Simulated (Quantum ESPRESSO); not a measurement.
# The valence band of RbClO3 as photoemission sees it, part 5 of 14

Wanted: projected DOS of RbClO3, weighted into photoemission and X-ray emission spectra, at several levels of theory.

Quantum ESPRESSO 7.5; DFT, PBEsol, plane waves, ultrasoft GBRV pseudopotentials, scalar-relativistic (the session's first sound run).

So far. Step 2 (The base run: self-consistent run): At this level the gap is 5.37 eV on the k-mesh of the self-consistent run, which can miss the band edges.

## (5) The base run: bands (continued)

Electronic bands along the path, in eV, zero at the valence-band maximum; v1 is the highest filled band, c1 the lowest empty one:

| point | v4 | v3 | v2 | v1 | c1 | c2 |
| --- | --- | --- | --- | --- | --- | --- |
| Γ | -1.59 | -1.59 | -0.62 | -0.62 | 5.92 | 7.33 |
| halfway | -1.49 | -1.49 | -0.47 | -0.42 | 6.29 | 6.29 |
| T | -1.33 | -1.33 | -0.33 | 0.00 | 5.37 | 5.37 |
| halfway | -1.33 | -1.33 | -0.33 | 0.00 | 5.38 | 5.38 |
| H2 | -1.34 | -1.33 | -0.34 | -0.01 | 5.40 | 5.41 |
| jump to H0 | -1.34 | -1.33 | -0.34 | -0.01 | 5.40 | 5.41 |
| halfway | -1.58 | -1.46 | -0.55 | -0.19 | 5.84 | 6.29 |
| L | -1.71 | -1.67 | -0.68 | -0.41 | 6.10 | 7.25 |
| halfway | -1.69 | -1.65 | -0.65 | -0.48 | 6.40 | 6.89 |
| Γ | -1.59 | -1.59 | -0.62 | -0.62 | 5.92 | 7.33 |
| halfway | -1.74 | -1.59 | -0.65 | -0.35 | 6.42 | 6.91 |
| S0 | -1.55 | -1.40 | -0.50 | -0.23 | 5.75 | 5.93 |
| jump to S2 | -1.55 | -1.40 | -0.50 | -0.23 | 5.75 | 5.93 |
| halfway | -1.55 | -1.39 | -0.49 | -0.24 | 5.75 | 5.91 |
| F | -1.55 | -1.39 | -0.49 | -0.24 | 5.74 | 5.91 |
| halfway | -1.71 | -1.48 | -0.58 | -0.42 | 6.40 | 6.50 |
| Γ | -1.59 | -1.59 | -0.62 | -0.62 | 5.92 | 7.33 |

At this level the gap is 5.37 eV on the path.

On this path the gap is direct, 5.37 eV, with the valence top at T and the conduction bottom at T.

## (6) With spin–orbit coupling: self-consistent run

This step: DFT, PBEsol, plane waves, norm-conserving PseudoDojo pseudopotentials, with spin-orbit coupling (Quantum ESPRESSO 7.5).

Spin–orbit coupling splits and shifts levels of heavy atoms, so the bands are solved again with spinors.

scf.in reads:

```
&control
  calculation = 'scf'
  prefix = 'pes'
  outdir = './tmp'
  pseudo_dir = './pp'
  tprnfor = .true.
  tstress = .true.
/
&system
  ibrav = 0
  nat = 5
  ntyp = 3
  ecutwfc = 84.0
  ecutrho = 336.0
  occupations = 'smearing'
  nbnd = 62
  smearing = 'fd'
  degauss = 0.00147
  noncolin = .true.
  lspinorb = .true.
/
&electrons
  conv_thr = 3e-08
  mixing_beta = 0.5
  electron_maxstep = 120
/
ATOMIC_SPECIES
Rb 85.4678 Rb.upf
Cl 35.4500 Cl.upf
O 15.9990 O.upf
CELL_PARAMETERS angstrom
 3.046000000 1.758608920 2.724333333
 -3.046000000 1.758608920 2.724333333
 0.000000000 -3.517217840 2.724333333
ATOMIC_POSITIONS crystal
Rb 0.000000000 0.000000000 0.000000000
Cl 0.466800000 0.466800000 0.466800000
O 0.138900000 0.527700000 0.527700000
O 0.527700000 0.527700000 0.138900000
O 0.527700000 0.138900000 0.527700000
K_POINTS automatic
6 6 6 0 0 0
```

Launch:

```
OMP_NUM_THREADS=1 mpirun -n 4 pw.x -nk 4 -in scf.in > scf.out
```

Log:

```text
[banner, memory and clock lines left out]
Program PWSCF v.7.5 starts

          URL

     Message from routine setup:
     using ibrav=0 with symmetry is DISCOURAGED, use correct ibrav instead

     G-vector sticks info

     bravais-lattice index     =            0
     lattice parameter (alat)  =       8.4072  a.u.
     unit-cell volume          =     590.8909 (a.u.)^3
     number of atoms/cell      =            5
     number of atomic types    =            3
     number of electrons       =        34.00
     number of Kohn-Sham states=           62
     kinetic-energy cutoff     =      84.0000  Ry
     charge density cutoff     =     336.0000  Ry
     scf convergence threshold =      3.0E-08
     mixing beta               =       0.5000
     number of iterations used =            8  plain     mixing
     Exchange-correlation= PBESOL
                           (   1   4  10   8   0   0   0)
     Non magnetic calculation with spin-orbit

     celldm(1)=   8.407224  celldm(2)=   0.000000  celldm(3)=   0.000000
     celldm(4)=   0.000000  celldm(5)=   0.000000  celldm(6)=   0.000000

     crystal axes: (cart. coord. in units of alat)
               a(1) = (   0.684662   0.395290   0.612360 )
               a(2) = (  -0.684662   0.395290   0.612360 )
               a(3) = (   0.000000  -0.790579   0.612360 )

     reciprocal axes: (cart. coord. in units 2 pi/alat)
               b(1) = (  0.730288  0.421632  0.544343 )
               b(2) = ( -0.730288  0.421632  0.544343 )
               b(3) = (  0.000000 -0.843263  0.544343 )

     PseudoPot. # 1 for Rb read from file:
     ./pp/Rb.upf
     Pseudo is Norm-conserving + core correction, Zval =  9.0
     Generated using ONCVPSP code by D. R. Hamann
     Using radial grid of 2280 points, 10 beta functions with:
                l(1) =   0
                l(2) =   0
                l(3) =   1
                l(4) =   1
                l(5) =   1
                l(6) =   1
                l(7) =   2
                l(8) =   2
                l(9) =   2
               l(10) =   2

     PseudoPot. # 2 for Cl read from file:
     ./pp/Cl.upf
     Pseudo is Norm-conserving + core correction, Zval =  7.0
     Generated using ONCVPSP code by D. R. Hamann
     Using radial grid of 1028 points, 10 beta functions with:
                l(1) =   0
                l(2) =   0
                l(3) =   1
                l(4) =   1
                l(5) =   1
                l(6) =   1
[...]
PseudoPot. # 3 for O  read from file:
     ./pp/O.upf
     Pseudo is Norm-conserving + core correction, Zval =  6.0
     Generated using ONCVPSP code by D. R. Hamann
     Using radial grid of  936 points,  8 beta functions with:
                l(1) =   0
                l(2) =   0
                l(3) =   1
                l(4) =   1
                l(5) =   1
                l(6) =   1
                l(7) =   2
                l(8) =   2

     atomic species   valence    mass     pseudopotential
     Rb                9.00    85.46780     Rb( 1.00)
     Cl                7.00    35.45000     Cl( 1.00)
     O                 6.00    15.99900     O ( 1.00)

      6 Sym. Ops. (no inversion) found

   Cartesian axes

     site n.     atom                  positions (alat units)
         1        Rb     tau(   1) = (   0.0000000   0.0000000   0.0000000  )
         2        Cl     tau(   2) = (  -0.0000000  -0.0000000   0.8575483  )
         3        O      tau(   3) = (  -0.2661965  -0.1536886   0.7313410  )
         4        O      tau(   4) = (  -0.0000000   0.3073773   0.7313410  )
         5        O      tau(   5) = (   0.2661965  -0.1536886   0.7313410  )

     number of k points=    32  Fermi-Dirac smearing, width (Ry)=  0.0015
                       cart. coord. in units 2pi/alat
        k(    1) = (   0.0000000   0.0000000   0.0000000), wk =   0.0046296
        k(    2) = (   0.0000000  -0.1405439   0.0907238), wk =   0.0277778
        k(    3) = (   0.0000000  -0.2810878   0.1814475), wk =   0.0277778
        k(    4) = (  -0.0000000   0.4216317  -0.2721713), wk =   0.0138889
        k(    5) = (  -0.1217146  -0.0702719   0.1814475), wk =   0.0277778
        k(    6) = (  -0.1217146  -0.2108158   0.2721713), wk =   0.0555556
        k(    7) = (  -0.1217146   0.4919036  -0.1814475), wk =   0.0555556
        k(    8) = (  -0.1217146   0.3513597  -0.0907238), wk =   0.0555556
        k(    9) = (  -0.1217146   0.2108158   0.0000000), wk =   0.0277778
        k(   10) = (  -0.2434292  -0.1405439   0.3628950), wk =   0.0277778
        k(   11) = (  -0.2434292   0.5621756  -0.0907238), wk =   0.0555556
        k(   12) = (  -0.2434292   0.4216317  -0.0000000), wk =   0.0277778
        k(   13) = (   0.3651438   0.2108158  -0.5443425), wk =   0.0138889
        k(   14) = (   0.0000000   0.0000000   0.2721713), wk =   0.0092593
        k(   15) = (   0.0000000  -0.1405439   0.3628950), wk =   0.0277778
        k(   16) = (  -0.0000000   0.5621756  -0.0907238), wk =   0.0277778
[...]
k(   25) = (   0.4868583  -0.0000000  -0.2721713), wk =   0.0277778
        k(   26) = (   0.3651438   0.2108158  -0.2721713), wk =   0.0277778
        k(   27) = (   0.0000000   0.0000000   0.5443425), wk =   0.0092593
        k(   28) = (  -0.0000000   0.7027195   0.0907238), wk =   0.0277778
        k(   29) = (   0.0000000   0.5621756   0.1814475), wk =   0.0277778
        k(   30) = (   0.6085729   0.3513597  -0.3628950), wk =   0.0277778
        k(   31) = (   0.6085729   0.2108158  -0.2721713), wk =   0.0277778
        k(   32) = (  -0.0000000   0.0000000  -0.8165138), wk =   0.0046296

     Dense  grid:    61483 G-vectors     FFT dimensions: (  50,  50,  50)

     Initial potential from superposition of free atoms

     starting charge      33.9760, renormalised to      34.0000
     Starting wfcs are   42 randomized atomic wfcs +   20 random wfcs

     per-process dynamical memory:   208.1 Mb

     Self-consistent Calculation

     iteration #  1     ecut=    84.00 Ry     beta= 0.50
     Davidson diagonalization with overlap
     ethr =  1.00E-02,  avg # of iterations =  7.3

     total energy              =    -185.12703037 Ry
     estimated scf accuracy    <       1.12757622 Ry

     iteration #  2     ecut=    84.00 Ry     beta= 0.50
     Davidson diagonalization with overlap
     ethr =  3.32E-03,  avg # of iterations =  2.0

     total energy              =    -185.46461282 Ry
     estimated scf accuracy    <       0.30176695 Ry

     iteration #  3     ecut=    84.00 Ry     beta= 0.50
     Davidson diagonalization with overlap
[...]
Davidson diagonalization with overlap
     ethr =  1.12E-07,  avg # of iterations =  2.5

     total energy              =    -185.51850554 Ry
     estimated scf accuracy    <       0.00000265 Ry

     iteration #  7     ecut=    84.00 Ry     beta= 0.50
     Davidson diagonalization with overlap
     ethr =  7.78E-09,  avg # of iterations =  2.3

     total energy              =    -185.51850618 Ry
     estimated scf accuracy    <       0.00000005 Ry

     iteration #  8     ecut=    84.00 Ry     beta= 0.50
     Davidson diagonalization with overlap
     ethr =  1.47E-10,  avg # of iterations =  4.3

     End of self-consistent calculation

          k = 0.0000 0.0000 0.0000 (  7725 PWs)   bands (ev):

   -21.5828 -21.5828 -21.0487 -21.0487 -16.1237 -16.1237 -16.1053 -16.1053
    -7.1660  -7.1660  -5.8215  -5.8215  -5.0096  -5.0096  -4.9587  -4.9587
    -4.0080  -4.0080  -3.7672  -3.7672  -3.7358  -3.7358   0.4889   0.4889
     0.5009   0.5009   1.4993   1.4993   1.5226   1.5226   2.4843   2.4843
     2.4911   2.4911   9.0302   9.0302  10.3732  10.3732  10.4155  10.4155
    10.8584  10.8584  10.8594  10.8594  11.0257  11.0257  13.5045  13.5045
    13.5181  13.5181  13.8151  13.8151  15.6846  15.6847  16.0672  16.0672
    16.1206  16.1206  18.2448  18.2451  18.2729  18.2730

          k = 0.0000-0.1405 0.0907 (  7681 PWs)   bands (ev):

   -21.5638 -21.5637 -21.0606 -21.0606 -16.1359 -16.1355 -16.1094 -16.1094
    -7.2357  -7.2321  -5.8452  -5.7982  -5.0939  -5.0054  -4.9396  -4.9200
    -4.0359  -3.9537  -3.7531  -3.7473  -3.6037  -3.5862   0.4217   0.4283
     0.4610   0.4624   1.4480   1.4494   1.4849   1.4852   2.4774   2.4786
     2.5577   2.5686   9.2870   9.2968  10.1237  10.1243  10.3595  10.3599
    11.0065  11.0077  11.0235  11.0267  11.1998  11.2076  13.2206  13.2297
    13.5090  13.5097  13.8466  13.8660  15.4415  15.4486  16.1928  16.1970
    16.3240  16.3246  18.0436  18.0592  18.3490  18.3517

          k = 0.0000-0.2811 0.1814 (  7677 PWs)   bands (ev):

   -21.5220 -21.5220 -21.0882 -21.0882 -16.1684 -16.1681 -16.1089 -16.1089
    -7.3600  -7.3574  -5.8491  -5.7966  -5.1273  -5.0289  -4.9254  -4.9136
[...]
16.8510  16.8529  17.5637  17.5792  18.2618  18.2660

          k =-0.0000 0.4216-0.2722 (  7678 PWs)   bands (ev):

[...]
17.1282  17.1282  17.2730  17.2730  18.1490  18.1546

          k =-0.1217-0.0703 0.1814 (  7665 PWs)   bands (ev):

[...]
16.3710  16.4011  18.5169  18.5171  18.6170  18.6174

          k =-0.1217-0.2108 0.2722 (  7675 PWs)   bands (ev):

[...]
16.9663  17.0339  17.9248  17.9446  18.5694  18.6017

          k =-0.1217 0.4919-0.1814 (  7682 PWs)   bands (ev):

[...]
17.1178  17.1245  17.4484  17.5153  18.1877  18.2217

          k =-0.1217 0.3514-0.0907 (  7687 PWs)   bands (ev):

[...]
17.1198  17.1820  17.4343  17.4401  18.2457  18.2890

          k =-0.1217 0.2108 0.0000 (  7669 PWs)   bands (ev):

[...]
16.6028  16.6554  17.6302  17.6378  18.4818  18.4843

          k =-0.2434-0.1405 0.3629 (  7697 PWs)   bands (ev):

[...]
16.9232  16.9983  18.2398  18.2482  18.3640  18.3645

          k =-0.2434 0.5622-0.0907 (  7682 PWs)   bands (ev):

[...]
16.8967  16.9495  17.8050  17.8154  18.3029  18.3209

          k =-0.2434 0.4216-0.0000 (  7695 PWs)   bands (ev):

[...]
16.9853  16.9901  17.6621  17.6643  18.2239  18.2593

          k = 0.3651 0.2108-0.5443 (  7690 PWs)   bands (ev):

[...]
16.6403  16.6403  17.9434  17.9436  18.2732  18.2733

          k = 0.0000 0.0000 0.2722 (  7674 PWs)   bands (ev):

[...]
16.2859  16.2875  19.0800  19.0801  19.1007  19.1081

          k = 0.0000-0.1405 0.3629 (  7704 PWs)   bands (ev):

[...]
16.8339  16.8367  18.0445  18.0693  18.9948  19.0071

          k =-0.0000 0.5622-0.0907 (  7689 PWs)   bands (ev):

[...]
17.1354  17.1411  17.3063  17.3080  18.2773  18.2938

          k =-0.0000 0.4216-0.0000 (  7700 PWs)   bands (ev):

[...]
k = 0.0000 0.2811 0.0907 (  7684 PWs)   bands (ev):

[...]
k =-0.1217-0.0703 0.4536 (  7681 PWs)   bands (ev):

[...]
k =-0.1217 0.6324 0.0000 (  7674 PWs)   bands (ev):

[...]
k =-0.1217 0.4919 0.0907 (  7685 PWs)   bands (ev):

[...]
k =-0.1217 0.3514 0.1814 (  7685 PWs)   bands (ev):

[...]
k = 0.4869 0.2811-0.4536 (  7685 PWs)   bands (ev):

[...]
k = 0.4869 0.1405-0.3629 (  7674 PWs)   bands (ev):

[...]
k = 0.4869-0.0000-0.2722 (  7686 PWs)   bands (ev):

[...]
k = 0.3651 0.2108-0.2722 (  7671 PWs)   bands (ev):

[...]
k = 0.0000 0.0000 0.5443 (  7704 PWs)   bands (ev):

[...]
k =-0.0000 0.7027 0.0907 (  7674 PWs)   bands (ev):

[...]
16.5198  16.5322  16.7954  16.7962  18.3028  18.3245

          k = 0.0000 0.5622 0.1814 (  7687 PWs)   bands (ev):

[...]
16.6384  16.6509  16.8989  16.9195  18.3599  18.3645

          k = 0.6086 0.3514-0.3629 (  7676 PWs)   bands (ev):

[...]
15.5327  15.5441  16.7984  16.8068  18.3951  18.3953

          k = 0.6086 0.2108-0.2722 (  7670 PWs)   bands (ev):

[...]
13.4650  13.4977  14.1105  14.1685  14.8714  14.8997  15.1837  15.2158
    16.5331  16.5638  16.8850  16.9283  18.5030  18.5137

          k =-0.0000 0.0000-0.8165 (  7654 PWs)   bands (ev):

   -21.4434 -21.4434 -21.0854 -21.0854 -16.2175 -16.2175 -16.1993 -16.1993
    -7.8367  -7.8367  -6.0046  -6.0046  -5.2470  -5.2470  -5.1838  -5.1838
    -3.3813  -3.3813  -3.1495  -3.1495  -3.0995  -3.0995   0.0677   0.0677
     0.1087   0.1087   1.7713   1.7713   1.7819   1.7819   2.7776   2.7776
     3.1049   3.1049   8.4350   8.4350   8.4700   8.4700   9.4815   9.4815
    12.6773  12.6773  12.7376  12.7376  12.9791  12.9791  12.9797  12.9797
    14.6059  14.6059  14.7458  14.7458  14.8197  14.8197  15.0512  15.0512
    15.0630  15.0630  15.5979  15.5979  18.4655  18.4677

     the Fermi energy is     3.8990 ev

!    total energy              =    -185.51850621 Ry
     estimated scf accuracy    <       0.00000001 Ry
     smearing contrib. (-TS)   =       0.00000000 Ry
     internal energy E=F+TS    =    -185.51850621 Ry

     The total energy is F=E-TS. E is the sum of the following terms:
     one-electron contribution =     -77.01455329 Ry
     hartree contribution      =      54.35797473 Ry
     xc contribution           =     -47.82671290 Ry
     ewald contribution        =    -115.03521474 Ry

     convergence has been achieved in   8 iterations

     Forces acting on atoms (cartesian axes, Ry/au):

     atom    1 type  1   force =     0.00000000   -0.00000000   -0.00142285
     atom    2 type  2   force =    -0.00000000   -0.00000000    0.04095982
     atom    3 type  3   force =    -0.02791283   -0.01611548   -0.01317899
     atom    4 type  3   force =    -0.00000000    0.03223096   -0.01317899
     atom    5 type  3   force =     0.02791283   -0.01611548   -0.01317899

     Total force =     0.072920     Total SCF correction =     0.000239

     Computing stress (Cartesian axis) and pressure

          total   stress  (Ry/bohr**3)                   (kbar)     P=       21.16
   0.00018186  -0.00000000  -0.00000000           26.75       -0.00       -0.00
  -0.00000000   0.00018186   0.00000000           -0.00       26.75        0.00
   0.00000000   0.00000000   0.00006772            0.00        0.00        9.96

     XML data file, charge density, pseudopotentials, collected wavefunctions

                                        0.00s GPU  (     350 calls)
```

Wall time 73 s (4 MPI ranks of AMD EPYC 9R14 (Zen 4), shared host); 4.8 min of CPU time.

This step gave:

| Quantity | Value |
| --- | --- |
| free energy | -2524.1079 eV |
| Fermi energy | 3.899 eV |
| pressure | 2.116 GPa |
| gap on the k-mesh | 5.330 eV |

The run ends at a pressure of 2.12 GPa, with forces up to 1.1 eV/Å.

(Continued in part 6 of 14.)

[Logs are printed without paths, hosts, clocks, repeated set-up lines and the standing remarks that a program may print on its own settings, such as how far it seeks lower states.]

[Hosts, paths, dates, database ids (printed as entryN), source tags and the programs' standing remarks are cut or masked in the printed files.]

[Maps of the electrostatic potential energy from the unnamed code leave out the sawtooth potential of an applied field or a dipole correction, so their vacuum need not be flat; work functions include it.]

[Peak lists hold at most the 14 tallest peaks of each spectrum; further lines can be left out.]
